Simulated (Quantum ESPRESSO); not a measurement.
# Collinear magnetic orders of FeSb with Quantum ESPRESSO

A self-consistent run ends on one state, which hangs on the start. Several orders of FeSb are started in Quantum ESPRESSO and their energies compared.

Calculated with Quantum ESPRESSO 7.5; PBE; plane waves with GBRV 1.5 PBE potentials, no spin-orbit coupling.

The database entry behind the starting cell differs from later determinations by our own check (0.1 to 0.3 % short, probably kX units), so it need not match the best structure at ambient conditions.

**1. Set-up**

It takes space group P6_3/mmc (No. 194, hexagonal). The conventional cell has a = 4.060 Å, b = 4.060 Å, c = 5.130 Å, α = 90.00°, β = 90.00°, γ = 120.00°. Fe has 2 Fe at 2.56 Å and 6 Sb at 2.67 Å nearest. Sb has 6 Fe at 2.67 Å nearest. Farther neighbours are not listed.

The cell comes from the Crystallography Open Database.

**2. Run 1 (ferro ++)**

The signs are those of the starting moments on the seeded atoms, the atoms that are given a moment.

The input, pw.in:

```
&CONTROL
  calculation = 'scf'
  prefix = 'pwscf'
  outdir = './tmp'
  pseudo_dir = './pseudo'
  disk_io = 'nowf'
/
&SYSTEM
  ibrav = 0
  nat = 4
  ntyp = 2
  ecutwfc = 40
  ecutrho = 280
  nbnd = 43
  occupations = 'smearing'
  smearing = 'fd'
  degauss = 0.00999582
  nspin = 2
  starting_magnetization(1) = 0.175
  starting_magnetization(2) = 0
/
&ELECTRONS
  conv_thr = 8d-09
  electron_maxstep = 150
  mixing_beta = 0.3
/
ATOMIC_SPECIES
Fe     55.8450 fe_pbe_v1.5.uspp.F.UPF
Sb    121.7600 sb_pbe_v1.4.uspp.F.UPF
CELL_PARAMETERS angstrom
   4.0600000000    0.0000000000    0.0000000000
  -2.0300000000    3.5160631394    0.0000000000
   0.0000000000    0.0000000000    5.1300000000
ATOMIC_POSITIONS crystal
Fe      0.0000000000    0.0000000000    0.0000000000
Fe      0.0000000000    0.0000000000    0.5000000000
Sb      0.3333333333    0.6666666667    0.2500000000
Sb      0.6666666667    0.3333333333    0.7500000000
K_POINTS automatic
8 8 8 0 0 0
```

The run is started by

```sh
OMP_NUM_THREADS=1 mpirun -n 4 pw.x -nk 4 -in pw.in > pw.out
```

Log:

```text
Program PWSCF v.7.5 starts

     Message from routine setup:
     using ibrav=0 with symmetry is DISCOURAGED, use correct ibrav instead

     K-points division:     npool     =       4
     Subspace diagonalization in iterative solution of the eigenvalue problem:

     G-vector sticks info
     --------------------
     sticks:   dense  smooth     PW     G-vecs:    dense   smooth      PW
     Sum        1147     649    199                39093    16887    2763

     Using Slab Decomposition

     bravais-lattice index     =            0
     lattice parameter (alat)  =       7.6723  a.u.
     unit-cell volume          =     494.1931 (a.u.)^3
     number of atoms/cell      =            4
     number of atomic types    =            2
     number of electrons       =        62.00
     number of Kohn-Sham states=           43
     kinetic-energy cutoff     =      40.0000  Ry
     charge density cutoff     =     280.0000  Ry
     scf convergence threshold =      8.0E-09
     mixing beta               =       0.3000
     number of iterations used =            8  plain     mixing
     Exchange-correlation=  SLA  PW   PBX  PBC
                           (   1   4   3   4   0   0   0)

     celldm(1)=   7.672288  celldm(2)=   0.000000  celldm(3)=   0.000000
     celldm(4)=   0.000000  celldm(5)=   0.000000  celldm(6)=   0.000000

     crystal axes: (cart. coord. in units of alat)
               a(1) = (   1.000000   0.000000   0.000000 )
               a(2) = (  -0.500000   0.866025   0.000000 )
               a(3) = (   0.000000   0.000000   1.263547 )

     reciprocal axes: (cart. coord. in units 2 pi/alat)
               b(1) = (  1.000000  0.577350 -0.000000 )
               b(2) = (  0.000000  1.154701  0.000000 )
               b(3) = (  0.000000 -0.000000  0.791423 )

     PseudoPot. # 1 for Fe read from file:
     fe_pbe_v1.5.uspp.F.UPF
     Pseudo is Ultrasoft + core correction, Zval = 16.0
     Generated by new atomic code, or converted to UPF format
     Using radial grid of  861 points,  6 beta functions with:
                l(1) =   0
                l(2) =   0
                l(3) =   1
                l(4) =   1
                l(5) =   2
                l(6) =   2
     Q(r) pseudized with  8 coefficients,  rinner =    1.000   1.000   1.000
                                                       1.000   1.000

     PseudoPot. # 2 for Sb read from file:
     sb_pbe_v1.4.uspp.F.UPF
     Pseudo is Ultrasoft + core correction, Zval = 15.0
     Generated by new atomic code, or converted to UPF format
     Using radial grid of  891 points,  6 beta functions with:
                l(1) =   0
                l(2) =   0
                l(3) =   1
                l(4) =   1
                l(5) =   2
                l(6) =   2
     Q(r) pseudized with  8 coefficients,  rinner =    1.350   1.350   1.350
                                                       1.350   1.350

     atomic species   valence    mass     pseudopotential
     Fe               16.00    55.84500     Fe( 1.00)
     Sb               15.00   121.76000     Sb( 1.00)

     Starting magnetic structure
     atomic species   magnetization
     Fe              0.175
     Sb              0.000

     24 Sym. Ops., with inversion, found (12 have fractional translation)

   Cartesian axes

     site n.     atom                  positions (alat units)
         1        Fe     tau(   1) = (   0.0000000   0.0000000   0.0000000  )
         2        Fe     tau(   2) = (   0.0000000   0.0000000   0.6317734  )
         3        Sb     tau(   3) = (  -0.0000000   0.5773503   0.3158867  )
         4        Sb     tau(   4) = (   0.5000000   0.2886751   0.9476601  )

     number of k points=    50  Fermi-Dirac smearing, width (Ry)=  0.0100
                       cart. coord. in units 2pi/alat
        k(    1) = (   0.0000000   0.0000000   0.0000000), wk =   0.0019531
        k(    2) = (   0.0000000   0.0000000   0.0989279), wk =   0.0039062
        k(    3) = (   0.0000000   0.0000000   0.1978558), wk =   0.0039062
        k(    4) = (   0.0000000   0.0000000   0.2967836), wk =   0.0039062
        k(    5) = (   0.0000000   0.0000000  -0.3957115), wk =   0.0019531
        [... 45 further k-points ...]

     Dense  grid:    39093 G-vectors     FFT dimensions: (  45,  45,  54)

     Smooth grid:    16887 G-vectors     FFT dimensions: (  32,  32,  40)

     Check: negative core charge=   -0.000026
     Generating pointlists ...
     new r_m :   0.2606 (alat units)  1.9994 (a.u.) for type    1
     new r_m :   0.2715 (alat units)  2.0828 (a.u.) for type    2

     Initial potential from superposition of free atoms

     starting charge      58.0000, renormalised to      62.0000
     Starting wfcs are   44 randomized atomic wfcs

     Self-consistent Calculation

     iteration #  1     ecut=    40.00 Ry     beta= 0.30
     Davidson diagonalization with overlap
     ethr =  1.00E-02,  avg # of iterations =  5.8

     total energy              =    -868.91040454 Ry
     estimated scf accuracy    <       8.19387767 Ry

     total magnetization       =     3.55 Bohr mag/cell
     absolute magnetization    =     4.12 Bohr mag/cell

     iteration #  2     ecut=    40.00 Ry     beta= 0.30
     Davidson diagonalization with overlap
     ethr =  1.00E-02,  avg # of iterations =  2.6

     total energy              =    -869.34333264 Ry
     estimated scf accuracy    <      10.59041939 Ry

     total magnetization       =     0.82 Bohr mag/cell
     absolute magnetization    =     1.44 Bohr mag/cell

     iteration #  3     ecut=    40.00 Ry     beta= 0.30
     Davidson diagonalization with overlap
     ethr =  1.00E-02,  avg # of iterations =  1.6

     total energy              =    -870.47387580 Ry
     estimated scf accuracy    <       0.70351062 Ry

     total magnetization       =     3.68 Bohr mag/cell
     absolute magnetization    =     4.27 Bohr mag/cell

     [... further iterations left out ...]

     iteration # 12     ecut=    40.00 Ry     beta= 0.30
     Davidson diagonalization with overlap
     ethr =  1.67E-08,  avg # of iterations =  1.7

     total energy              =    -870.58869959 Ry
     estimated scf accuracy    <       0.00000095 Ry

     total magnetization       =     3.31 Bohr mag/cell
     absolute magnetization    =     3.96 Bohr mag/cell

     iteration # 13     ecut=    40.00 Ry     beta= 0.30
     Davidson diagonalization with overlap
     ethr =  1.53E-09,  avg # of iterations =  2.1

     total energy              =    -870.58870043 Ry
     estimated scf accuracy    <       0.00000014 Ry

     total magnetization       =     3.30 Bohr mag/cell
     absolute magnetization    =     3.95 Bohr mag/cell

     iteration # 14     ecut=    40.00 Ry     beta= 0.30
     Davidson diagonalization with overlap
     ethr =  2.24E-10,  avg # of iterations =  2.0

     total energy              =    -870.58870054 Ry
     estimated scf accuracy    <       0.00000004 Ry

     total magnetization       =     3.30 Bohr mag/cell
     absolute magnetization    =     3.95 Bohr mag/cell

     iteration # 15     ecut=    40.00 Ry     beta= 0.30
     Davidson diagonalization with overlap
     ethr =  6.24E-11,  avg # of iterations =  2.2

     Magnetic moment per site  (integrated on atomic sphere of radius R)
     atom   1 (R=0.261)  charge= 14.6262  magn=  1.7733
     atom   2 (R=0.261)  charge= 14.6262  magn=  1.7733
     atom   3 (R=0.271)  charge= 12.1536  magn= -0.0702
     atom   4 (R=0.271)  charge= 12.1536  magn= -0.0702

     End of self-consistent calculation

     Number of k-points >= 100: set verbosity='high' to print the bands.

     the Fermi energy is    14.3597 ev

!    total energy              =    -870.58870060 Ry
     estimated scf accuracy    <          4.1E-09 Ry
     smearing contrib. (-TS)   =      -0.02033993 Ry
     internal energy E=F+TS    =    -870.56836066 Ry

     The total energy is F=E-TS. E is the sum of the following terms:
     one-electron contribution =    -440.03214208 Ry
     hartree contribution      =     256.32451445 Ry
     xc contribution           =    -146.72069756 Ry
     ewald contribution        =    -540.14003548 Ry

     total magnetization       =     3.30 Bohr mag/cell
     absolute magnetization    =     3.95 Bohr mag/cell

     convergence has been achieved in  15 iterations

=------------------------------------------------------------------------------=
   JOB DONE.
=------------------------------------------------------------------------------=
```

Wall time 85 s (4 MPI ranks of Arm Neoverse N1, shared host); peak memory 0.54 GiB; 5.7 min of CPU time.

Spin moment in the atom's sphere by atom:

| atom | spin moment in the atom's sphere (μB) |
| --- | --- |
| Fe1 | 1.77 |
| Fe2 | 1.77 |
| Sb3 | -0.07 |
| Sb4 | -0.07 |

This step gave:

| Property | Result |
| --- | --- |
| smearing term TS | 0.2767 eV |
| magnetization | 3.302 μB |
| absolute magnetization | 3.951 μB |
| final state | ferromagnetic |

**3. Start 2: antiferro q=(0,1/2,1/2) +−+−**

This order needs a doubled cell of 8 atoms. The wavevector q is in fractions of the reciprocal vectors of the crystal's primitive cell, as the cells of these inputs are built from it; moments change sign between cells as cos(2π q·R).

The input, pw.in:

```
&CONTROL
  calculation = 'scf'
  prefix = 'pwscf'
  outdir = './tmp'
  pseudo_dir = './pseudo'
  disk_io = 'nowf'
/
&SYSTEM
  ibrav = 0
  nat = 8
  ntyp = 3
  ecutwfc = 40
  ecutrho = 280
  nbnd = 77
  occupations = 'smearing'
  smearing = 'fd'
  degauss = 0.00999582
  nspin = 2
  starting_magnetization(1) = 0.175
  starting_magnetization(2) = -0.175
  starting_magnetization(3) = 0
/
&ELECTRONS
  conv_thr = 1.6d-08
  electron_maxstep = 150
  mixing_beta = 0.3
/
ATOMIC_SPECIES
Fe1    55.8450 fe_pbe_v1.5.uspp.F.UPF
Fe2    55.8450 fe_pbe_v1.5.uspp.F.UPF
Sb    121.7600 sb_pbe_v1.4.uspp.F.UPF
CELL_PARAMETERS angstrom
   4.0600000000    0.0000000000    0.0000000000
  -4.0600000000    7.0321262788    0.0000000000
  -2.0300000000    3.5160631394    5.1300000000
ATOMIC_POSITIONS crystal
Fe1     0.0000000000    0.0000000000    0.0000000000
Fe2     0.0000000000    0.5000000000    0.0000000000
Fe1     0.0000000000    0.7500000000    0.5000000000
Fe2     0.0000000000    0.2500000000    0.5000000000
Sb      0.3333333333    0.2083333333    0.2500000000
Sb      0.3333333333    0.7083333333    0.2500000000
Sb      0.6666666667    0.7916666666    0.7500000000
Sb      0.6666666667    0.2916666666    0.7500000000
K_POINTS automatic
8 4 8 0 0 0
```

Log:

```text
[banner, memory and clock lines left out]
Program PWSCF v.7.5 starts

     Message from routine setup:
     using ibrav=0 with symmetry is DISCOURAGED, use correct ibrav instead

     bravais-lattice index     =            0
     lattice parameter (alat)  =       7.6723  a.u.
     unit-cell volume          =     988.3862 (a.u.)^3
     number of atoms/cell      =            8
     number of atomic types    =            3
     number of electrons       =       124.00
     number of Kohn-Sham states=           77
     kinetic-energy cutoff     =      40.0000  Ry
     charge density cutoff     =     280.0000  Ry
     scf convergence threshold =      1.6E-08
     mixing beta               =       0.3000
     number of iterations used =            8  plain     mixing
     Exchange-correlation=  SLA  PW   PBX  PBC
                           (   1   4   3   4   0   0   0)

     celldm(1)=   7.672288  celldm(2)=   0.000000  celldm(3)=   0.000000
     celldm(4)=   0.000000  celldm(5)=   0.000000  celldm(6)=   0.000000

     crystal axes: (cart. coord. in units of alat)
               a(1) = (   1.000000   0.000000   0.000000 )
               a(2) = (  -1.000000   1.732051   0.000000 )
               a(3) = (  -0.500000   0.866025   1.263547 )

     reciprocal axes: (cart. coord. in units 2 pi/alat)
               b(1) = (  1.000000  0.577350  0.000000 )
               b(2) = (  0.000000  0.577350 -0.395712 )
               b(3) = (  0.000000 -0.000000  0.791423 )

     PseudoPot. # 1 for Fe read from file:
     fe_pbe_v1.5.uspp.F.UPF
     Pseudo is Ultrasoft + core correction, Zval = 16.0

     PseudoPot. # 2 for Fe read from file:
     fe_pbe_v1.5.uspp.F.UPF
     Pseudo is Ultrasoft + core correction, Zval = 16.0

     PseudoPot. # 3 for Sb read from file:
     sb_pbe_v1.4.uspp.F.UPF
     Pseudo is Ultrasoft + core correction, Zval = 15.0

     atomic species   valence    mass     pseudopotential
     Fe1              16.00    55.84500     Fe( 1.00)
     Fe2              16.00    55.84500     Fe( 1.00)
     Sb               15.00   121.76000     Sb( 1.00)

     Starting magnetic structure
     atomic species   magnetization
     Fe1             0.175
     Fe2            -0.175
     Sb              0.000

      4 Sym. Ops. (no inversion) found ( 2 have fractional translation)

   Cartesian axes

     site n.     atom                  positions (alat units)
         1        Fe1    tau(   1) = (   0.0000000   0.0000000   0.0000000  )
         2        Fe2    tau(   2) = (  -0.5000000   0.8660254   0.0000000  )
         3        Fe1    tau(   3) = (  -1.0000000   1.7320508   0.6317734  )
         4        Fe2    tau(   4) = (  -0.5000000   0.8660254   0.6317734  )
         5        Sb     tau(   5) = (  -0.0000000   0.5773503   0.3158867  )
         6        Sb     tau(   6) = (  -0.5000000   1.4433757   0.3158867  )
         7        Sb     tau(   7) = (  -0.5000000   2.0207259   0.9476601  )
         8        Sb     tau(   8) = (   0.0000000   1.1547005   0.9476601  )

     number of k points=    55  Fermi-Dirac smearing, width (Ry)=  0.0100
                       cart. coord. in units 2pi/alat
        k(    1) = (   0.0000000   0.0000000   0.0000000), wk =   0.0039062
        k(    2) = (   0.0000000   0.0000000   0.0989279), wk =   0.0078125
        k(    3) = (   0.0000000   0.0000000   0.1978558), wk =   0.0078125
        k(    4) = (   0.0000000   0.0000000   0.2967836), wk =   0.0078125
        k(    5) = (   0.0000000   0.0000000  -0.3957115), wk =   0.0039062
        [... 50 further k-points ...]

     Dense  grid:    78109 G-vectors     FFT dimensions: (  45,  96,  72)

     Smooth grid:    33747 G-vectors     FFT dimensions: (  32,  64,  50)

     Check: negative core charge=   -0.000026
     Generating pointlists ...
     new r_m :   0.2606 (alat units)  1.9994 (a.u.) for type    1
     new r_m :   0.2606 (alat units)  1.9994 (a.u.) for type    2
     new r_m :   0.2715 (alat units)  2.0828 (a.u.) for type    3

     Initial potential from superposition of free atoms

     starting charge     115.9999, renormalised to     124.0000
     Starting wfcs are   88 randomized atomic wfcs

     Self-consistent Calculation

     iteration #  1     ecut=    40.00 Ry     beta= 0.30
     Davidson diagonalization with overlap
     ethr =  1.00E-02,  avg # of iterations =  3.3

     total energy              =   -1737.93976980 Ry
     estimated scf accuracy    <      16.09670889 Ry

     total magnetization       =    -0.00 Bohr mag/cell
     absolute magnetization    =     8.13 Bohr mag/cell

     iteration #  2     ecut=    40.00 Ry     beta= 0.30
     Davidson diagonalization with overlap
     ethr =  1.00E-02,  avg # of iterations =  3.0

     total energy              =   -1738.79815178 Ry
     estimated scf accuracy    <      20.09871828 Ry

     total magnetization       =     0.00 Bohr mag/cell
     absolute magnetization    =     2.83 Bohr mag/cell

     [... further iterations left out ...]

     iteration # 16     ecut=    40.00 Ry     beta= 0.30
     Davidson diagonalization with overlap
     ethr =  3.92E-11,  avg # of iterations =  2.6

     total energy              =   -1741.16854083 Ry
     estimated scf accuracy    <       0.00000097 Ry

     total magnetization       =     0.00 Bohr mag/cell
     absolute magnetization    =     8.15 Bohr mag/cell

     iteration # 17     ecut=    40.00 Ry     beta= 0.30
     Davidson diagonalization with overlap
     ethr =  3.92E-11,  avg # of iterations =  1.7

     Magnetic moment per site  (integrated on atomic sphere of radius R)
     atom   1 (R=0.261)  charge= 14.6231  magn=  1.8522
     atom   2 (R=0.261)  charge= 14.6230  magn= -1.8522
     atom   3 (R=0.261)  charge= 14.6231  magn=  1.8522
     atom   4 (R=0.261)  charge= 14.6230  magn= -1.8522
     atom   5 (R=0.271)  charge= 12.1506  magn=  0.0136
     atom   6 (R=0.271)  charge= 12.1506  magn= -0.0136
     atom   7 (R=0.271)  charge= 12.1610  magn=  0.0000
     atom   8 (R=0.271)  charge= 12.1610  magn= -0.0000

     End of self-consistent calculation

     Number of k-points >= 100: set verbosity='high' to print the bands.

     the Fermi energy is    14.3762 ev

!    total energy              =   -1741.16854089 Ry
     estimated scf accuracy    <       0.00000001 Ry
     smearing contrib. (-TS)   =      -0.03811134 Ry
     internal energy E=F+TS    =   -1741.13042956 Ry

     The total energy is F=E-TS. E is the sum of the following terms:
     one-electron contribution =    -879.98580320 Ry
     hartree contribution      =     512.59794540 Ry
     xc contribution           =    -293.46250081 Ry
     ewald contribution        =   -1080.28007095 Ry

     total magnetization       =    -0.00 Bohr mag/cell
     absolute magnetization    =     8.15 Bohr mag/cell

     convergence has been achieved in  17 iterations
```

Run time: 10 min. Hardware: 4 MPI ranks; peak memory 1.3 GiB.

Spin moment in the atom's sphere by atom:

| atom | spin moment in the atom's sphere (μB) |
| --- | --- |
| Fe1 | 1.85 |
| Fe2 | -1.85 |
| Fe3 | 1.85 |
| Fe4 | -1.85 |
| Sb5 | 0.01 |
| Sb6 | -0.01 |
| Sb7 | 0.00 |
| Sb8 | 0.00 |

Read from the output:

```yaml
smearing_term_ts: 0.5185 eV
magnetization: 0 μB
absolute_magnetization: 8.151 μB
final_state: antiferromagnetic
```

[end of part 1 of 2]

[Logs and program files are shortened in this print: banners, set-up blocks, solver, clock and traceback lines can be left out without a mark of their own.]

[Logs are printed without paths, hosts, clocks, repeated set-up lines and the standing remarks that a program may print on its own settings, such as how far it seeks lower states.]

[Hosts, paths, dates, database ids (printed as entryN), source tags and the programs' standing remarks are cut or masked in the printed files.]

[Where a cell is said to come from a database of computed structures, the database is the Materials Project.]
